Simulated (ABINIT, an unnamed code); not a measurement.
# Quasiparticle gap of NaHO (P4/nmm) in ABINIT

Aim: the G0W0 gap of NaHO (P4/nmm) on LDA, step by step.

Calculated with ABINIT 10.8.3; LDA and many-body steps on it, plane waves.

Most raw output is cut from this account.

## 1. Starting point

It takes space group P4/nmm (No. 129, tetragonal). The conventional cell has a = 4.410 Å, b = 4.410 Å, c = 3.215 Å, α = 90.00°, β = 90.00°, γ = 90.00°. Nearest to Na lie 4 O at 2.33 Å. Nearest to H lie 1 O at 0.97 Å. Nearest to O lie 2 H at 0.97 to 2.25 Å and 4 Na at 2.33 Å. Farther neighbours and most contacts between anions are not listed.

The cell and positions are those that the Materials Project relaxed with its own functionals (PBE, PBE+U or r2SCAN), kept fixed.

## 2. Ground state

This step: ABINIT 10.8.3; DFT, LDA, plane waves, norm-conserving pseudopotentials.

The ground-state density comes first.

Input file run.abi:

```
acell 3*1.0 Angstrom
rprim 
  4.410346716200 0.000000000000 0.000000000000
  0.000000000000 4.410346716200 0.000000000000
  0.000000000000 0.000000000000 3.215392708200
ntypat 3
znucl 11 1 8
natom 6
typat 1 1 2 2 3 3
xred 
  0.000000000000 0.000000000000 0.000000000000
  0.500000000000 0.500000000000 0.000000000000
  0.000000000000 0.500000000000 0.535675870000
  0.500000000000 0.000000000000 0.464324130000
  0.000000000000 0.500000000000 0.235235840000
  0.500000000000 0.000000000000 0.764764160000
pp_dirpath "pseudos"
pseudos "Na.upf, H.upf, O.upf"
ecut 38
ngkpt 6 6 6
nshiftk 1
shiftk 0 0 0
kptopt 1
chksymbreak 0
nband 23
occopt 1
tolvrs 1e-10
nstep 60
prtwf 0
optforces 0
optstress 0
indata_prefix "in"
outdata_prefix "out"
tmpdata_prefix "tmp"
```

Command:

```console
$ OMP_NUM_THREADS=1 mpirun -n 4 abinit run.abi > log
```

Wall time 33 s (4 MPI ranks of Arm Neoverse V2, shared host); peak memory 0.41 GiB.

This step gave:

| Property | Result |
| --- | --- |
| total energy | -3415.7094 eV |
| gap | 3.194 eV |
| k of the valence top | 0.5, 0.5, 0 |
| k of the conduction bottom | 0, 0, 0 |
| least direct gap | 3.241 eV |

The gap is indirect, with the least direct gap 0.05 eV higher.

## 3. Bands along the symmetry lines

The cheap functional maps the bands first; the places of the edges decide which points the dearer methods must see.

Input file run.abi:

```
acell 3*1.0 Angstrom
rprim 
  4.410346716200 0.000000000000 0.000000000000
  0.000000000000 4.410346716200 0.000000000000
  0.000000000000 0.000000000000 3.215392708200
ntypat 3
znucl 11 1 8
natom 6
typat 1 1 2 2 3 3
xred 
  0.000000000000 0.000000000000 0.000000000000
  0.500000000000 0.500000000000 0.000000000000
  0.000000000000 0.500000000000 0.535675870000
  0.500000000000 0.000000000000 0.464324130000
  0.000000000000 0.500000000000 0.235235840000
  0.500000000000 0.000000000000 0.764764160000
pp_dirpath "pseudos"
pseudos "Na.upf, H.upf, O.upf"
ecut 38
iscf -2
irdden 1
kptopt 0
nkpt 75
kpt 
  0.00000000 0.00000000 0.00000000
  0.00000000 0.06250000 0.00000000
  0.00000000 0.12500000 0.00000000
  0.00000000 0.18750000 0.00000000
  0.00000000 0.25000000 0.00000000
  0.00000000 0.31250000 0.00000000
  0.00000000 0.37500000 0.00000000
  0.00000000 0.43750000 0.00000000
  0.00000000 0.50000000 0.00000000
  0.06250000 0.50000000 0.00000000
  0.12500000 0.50000000 0.00000000
  0.18750000 0.50000000 0.00000000
  0.25000000 0.50000000 0.00000000
  0.31250000 0.50000000 0.00000000
  0.37500000 0.50000000 0.00000000
  0.43750000 0.50000000 0.00000000
  0.50000000 0.50000000 0.00000000
  0.43750000 0.43750000 0.00000000
  0.37500000 0.37500000 0.00000000
  0.31250000 0.31250000 0.00000000
  0.25000000 0.25000000 0.00000000
  0.18750000 0.18750000 0.00000000
  0.12500000 0.12500000 0.00000000
  0.06250000 0.06250000 0.00000000
  0.00000000 0.00000000 0.00000000
  0.00000000 0.00000000 0.06250000
  0.00000000 0.00000000 0.12500000
  0.00000000 0.00000000 0.18750000
  0.00000000 0.00000000 0.25000000
  0.00000000 0.00000000 0.31250000
  0.00000000 0.00000000 0.37500000
  0.00000000 0.00000000 0.43750000
  0.00000000 0.00000000 0.50000000
  0.00000000 0.06250000 0.50000000
  0.00000000 0.12500000 0.50000000
  0.00000000 0.18750000 0.50000000
  0.00000000 0.25000000 0.50000000
  0.00000000 0.31250000 0.50000000
  0.00000000 0.37500000 0.50000000
  0.00000000 0.43750000 0.50000000
  0.00000000 0.50000000 0.50000000
  0.06250000 0.50000000 0.50000000
  0.12500000 0.50000000 0.50000000
  0.18750000 0.50000000 0.50000000
  0.25000000 0.50000000 0.50000000
  0.31250000 0.50000000 0.50000000
  0.37500000 0.50000000 0.50000000
  0.43750000 0.50000000 0.50000000
  0.50000000 0.50000000 0.50000000
  0.43750000 0.43750000 0.50000000
  0.37500000 0.37500000 0.50000000
  0.31250000 0.31250000 0.50000000
  0.25000000 0.25000000 0.50000000
  0.18750000 0.18750000 0.50000000
  0.12500000 0.12500000 0.50000000
  0.06250000 0.06250000 0.50000000
  0.00000000 0.00000000 0.50000000
  0.00000000 0.50000000 0.00000000
  0.00000000 0.50000000 0.06250000
  0.00000000 0.50000000 0.12500000
  0.00000000 0.50000000 0.18750000
  0.00000000 0.50000000 0.25000000
  0.00000000 0.50000000 0.31250000
  0.00000000 0.50000000 0.37500000
  0.00000000 0.50000000 0.43750000
  0.00000000 0.50000000 0.50000000
  0.50000000 0.50000000 0.00000000
  0.50000000 0.50000000 0.06250000
  0.50000000 0.50000000 0.12500000
  0.50000000 0.50000000 0.18750000
  0.50000000 0.50000000 0.25000000
  0.50000000 0.50000000 0.31250000
  0.50000000 0.50000000 0.37500000
  0.50000000 0.50000000 0.43750000
  0.50000000 0.50000000 0.50000000
istwfk *1
nband 23
nbdbuf 2
tolwfr 1e-08
nstep 40
prtwf 0
prtvol 0
indata_prefix "in"
outdata_prefix "out"
tmpdata_prefix "tmp"
```

Elapsed: 21 s, on 4 MPI ranks; peak memory 0.43 GiB.

This step gave:

| Item | Value |
| --- | --- |
| gap | 3.194 eV |
| k of the valence top | 0.5, 0.5, 0 |
| k of the conduction bottom | 0, 0, 0 |
| least direct gap | 3.241 eV |

The gap is 3.194 eV, as in the run before at this level.

Electronic bands along the path, in eV, zero at the top of the highest filled band:

```csv
point,band 13,band 14,band 15,band 16,band 17,band 18,band 19,band 20
Γ,-1.24,-1.24,-0.05,-0.05,3.19,7.28,8.47,11.60
halfway,-1.31,-1.09,-0.58,-0.24,4.10,6.98,8.59,10.77
X,-1.18,-1.18,-0.69,-0.69,5.72,5.72,9.43,9.43
halfway,-1.69,-1.69,-0.24,-0.24,5.86,5.86,8.84,8.84
M,-2.00,-2.00,0.00,0.00,6.00,6.00,8.45,8.45
halfway,-1.64,-1.19,-0.68,-0.02,4.65,6.82,8.45,9.76
Γ,-1.24,-1.24,-0.05,-0.05,3.19,7.28,8.47,11.60
halfway,-0.97,-0.97,-0.08,-0.08,4.66,8.91,9.29,11.31
Z,-0.46,-0.46,-0.34,-0.34,6.47,9.04,10.49,11.04
halfway,-0.50,-0.43,-0.43,-0.34,6.75,8.76,9.56,10.81
R,-0.53,-0.53,-0.37,-0.37,7.51,7.51,10.13,10.13
halfway,-0.60,-0.60,-0.49,-0.49,7.95,7.95,10.00,10.00
A,-0.68,-0.68,-0.60,-0.60,8.48,8.48,9.52,9.52
halfway,-0.57,-0.47,-0.46,-0.45,7.11,8.97,9.50,9.94
Z,-0.46,-0.46,-0.34,-0.34,6.47,9.04,10.49,11.04
jump to X,-1.18,-1.18,-0.69,-0.69,5.72,5.72,9.43,9.43
halfway,-0.84,-0.84,-0.53,-0.53,6.75,6.75,10.02,10.02
R,-0.53,-0.53,-0.37,-0.37,7.51,7.51,10.13,10.13
jump to M,-2.00,-2.00,0.00,0.00,6.00,6.00,8.45,8.45
halfway,-1.55,-1.55,-0.10,-0.10,7.67,7.67,8.46,8.46
A,-0.68,-0.68,-0.60,-0.60,8.48,8.48,9.52,9.52
```

## 4. Empty states on the mesh, 2×2×4 mesh, 127 bands

The sums over transitions need many empty states on a uniform mesh; this step solves for them.

Input file run.abi:

```
acell 3*1.0 Angstrom
rprim 
  4.410346716200 0.000000000000 0.000000000000
  0.000000000000 4.410346716200 0.000000000000
  0.000000000000 0.000000000000 3.215392708200
ntypat 3
znucl 11 1 8
natom 6
typat 1 1 2 2 3 3
xred 
  0.000000000000 0.000000000000 0.000000000000
  0.500000000000 0.500000000000 0.000000000000
  0.000000000000 0.500000000000 0.535675870000
  0.500000000000 0.000000000000 0.464324130000
  0.000000000000 0.500000000000 0.235235840000
  0.500000000000 0.000000000000 0.764764160000
pp_dirpath "pseudos"
pseudos "Na.upf, H.upf, O.upf"
ecut 38
ngkpt 2 2 4
nshiftk 1
shiftk 0 0 0
kptopt 1
chksymbreak 0
iscf -2
irdden 1
istwfk *1
nband 127
nbdbuf 10
tolwfr 1e-09
nstep 60
prtvol 0
indata_prefix "in"
outdata_prefix "out"
tmpdata_prefix "tmp"
```

Run time: 41 s. Hardware: 4 MPI ranks; peak memory 0.4 GiB; 2.7 min of CPU time.

Numbers from this step:

- gap: 3.194 eV
- k of the valence top: 0.5, 0.5, 0
- k of the conduction bottom: 0, 0, 0
- least direct gap: 3.241 eV
- k points computed: 9
- lowest point of the top converged band, above the valence top: 73.4424 eV

On this mesh the gap is 3.194 eV.

## 5. Screening, 2×2×4 mesh, 117 bands, screening to 176.9 eV

The RPA dielectric matrix is built and inverted for each q.

This step: RPA screening on LDA, plane waves, norm-conserving pseudopotentials.

Changes to run.abi since step 4:

```diff
@@ -24,10 +24,11 @@
 chksymbreak 0
-iscf -2
-irdden 1
 istwfk *1
-nband 127
-nbdbuf 10
-tolwfr 1e-09
-nstep 60
-prtvol 0
+occopt 1
+irdwfk 1
+optdriver 3
+nband 117
+ecuteps 6.5
+inclvkb 2
+awtr 1
+symchi 1
 indata_prefix "in"
```

It took 31 s on 4 MPI ranks; peak memory 1.3 GiB.

This step gave:

| Property | Result |
| --- | --- |
| ε∞ with local fields, on this mesh, along the program's q direction | 2.348 |
| the same without local fields | 2.592 |
| plasma frequency | 26.56 eV |
| plane waves in the screening matrix | 339 |

Local fields lower ε∞ by 9 %. On a Γ-centred mesh this coarse the value itself is usually too large, while a short band sum pulls it down.

## 6. Self-energy, 2×2×4 mesh, 117 bands, screening to 176.9 eV

The self-energy is evaluated for the states that the input lists, and the levels follow from it, in one-shot runs by the linearised quasiparticle equation.

This step: G0W0 on LDA, plane waves, norm-conserving pseudopotentials.

Changes to run.abi since step 5:

```diff
@@ -27,8 +27,17 @@
 irdwfk 1
-optdriver 3
+optdriver 4
 nband 117
+gwcalctyp 0
+ecutsigx 38
+symsigma 1
+nkptgw 2
+kptgw 
+  0.5000000000 0.5000000000 0.0000000000
+  0.0000000000 0.0000000000 0.0000000000
+bdgw 
+  15 18
+  15 18
 ecuteps 6.5
-inclvkb 2
-awtr 1
-symchi 1
+irdscr 1
+ppmodel 1
 indata_prefix "in"
```

Run time: 12 s. Hardware: 4 MPI ranks; peak memory 1.2 GiB.

Numbers from this step:

* G0W0 gap on the points computed: 6.234 eV
* starting gap on the mesh: 3.194 eV
* k of the valence top: 0.5, 0.5, 0
* k of the conduction bottom: 0, 0, 0
* Z at the valence top: 0.794
* Z at the conduction bottom: 0.869
* least direct G0W0 gap on the computed points: 6.303 eV

The gap on the mesh goes from 3.19 eV to 6.23 eV, a correction of +3.04 eV.

Limits: finite bands, cutoff and mesh; coarse k mesh. v1 is the top filled band, c1 the lowest empty one. The levels before and after the correction (eV, zero at the valence-band top of each column):

```csv
,conduction bottom,valence top
Kohn-Sham,3.19,0.00
G0W0,6.23,0.00
```

```csv
,level,energy (eV)
Kohn-Sham,(0.5 0.5 0) v2-v1,0.000
Kohn-Sham,(0.5 0.5 0) c1-c2,6.001
Kohn-Sham,Γ v2-v1,-0.047
Kohn-Sham,Γ c1,3.194
Kohn-Sham,Γ c2,7.277
G0W0,(0.5 0.5 0) v2-v1,0.000
G0W0,(0.5 0.5 0) c1-c2,9.270
G0W0,Γ v2-v1,-0.069
G0W0,Γ c1,6.234
G0W0,Γ c2,10.655
```

## 7. Where the time went

Times are wall times on 4 MPI ranks of Arm Neoverse V2, shared host, good to a factor of about two.

```csv
step,time,share,memory (GiB)
ground state,33 s,24 %,0.41
bands along the symmetry lines,21 s,15 %,0.43
empty states on the mesh,41 s,30 %,0.4
screening,31 s,23 %,1.3
self-energy,12 s,9 %,1.2
```

## 8. Outcome

```json
{
  "LDA gap": "3.19 eV, indirect (only 47 meV under the direct gap)",
  "G0W0 gap on the mesh": "6.23 eV",
  "GW settings": "2×2×4 mesh, 117 bands, screening to 176.9 eV, Godby-Needs plasmon pole",
  "known limits": "not at the basis limit; coarse k mesh"
}
```

**Reading.** G0W0 moves the gap on the mesh from 3.19 eV to 6.23 eV (+3.04 eV), with Z of 0.79 and 0.87 at the edges. Local fields lower the RPA ε∞ on this mesh from 2.59 to 2.35; a Γ-centred mesh this coarse tends to raise both, most where the direct gap is narrow, while a short band sum lowers them. Only 2 of the mesh's irreducible points were corrected, so a valley elsewhere could overtake. Bands and cutoff are finite, so the gap is not at the basis limit. The miss can reach some tenths of an eV and take either sign; the mesh is an error of its own. In the G0W0 run levels were corrected at 2 k points alone, so a gap called «on the mesh» is the least over those, and an edge elsewhere would be missed. The 2×2×4 mesh is coarse for this cell, which bears on the long-range parts of exchange and screening.

[Paths, hosts, dates, memory and timing lines, banners, echoed tables and standing remarks are left out of the program output.]

[Logs are printed without paths, hosts, clocks, repeated set-up lines and the standing remarks that a program may print on its own settings, such as how far it seeks lower states.]

[Runs of the session that timed out or met a known fault of the program may be left out.]

[Hosts, paths, dates, database ids (printed as entryN), source tags and the programs' standing remarks are cut or masked in the printed files.]

[G0W0 gaps are taken among the corrected bands and points alone; a level outside them can change the order at an edge.]

[Where the unnamed code stands beside ABINIT at settings called matched, ABINIT's density can come from a denser mesh and the files from another edition; pairs whose starting gaps differed by over 0.03 eV were left out, so agreement reads better than it is.]
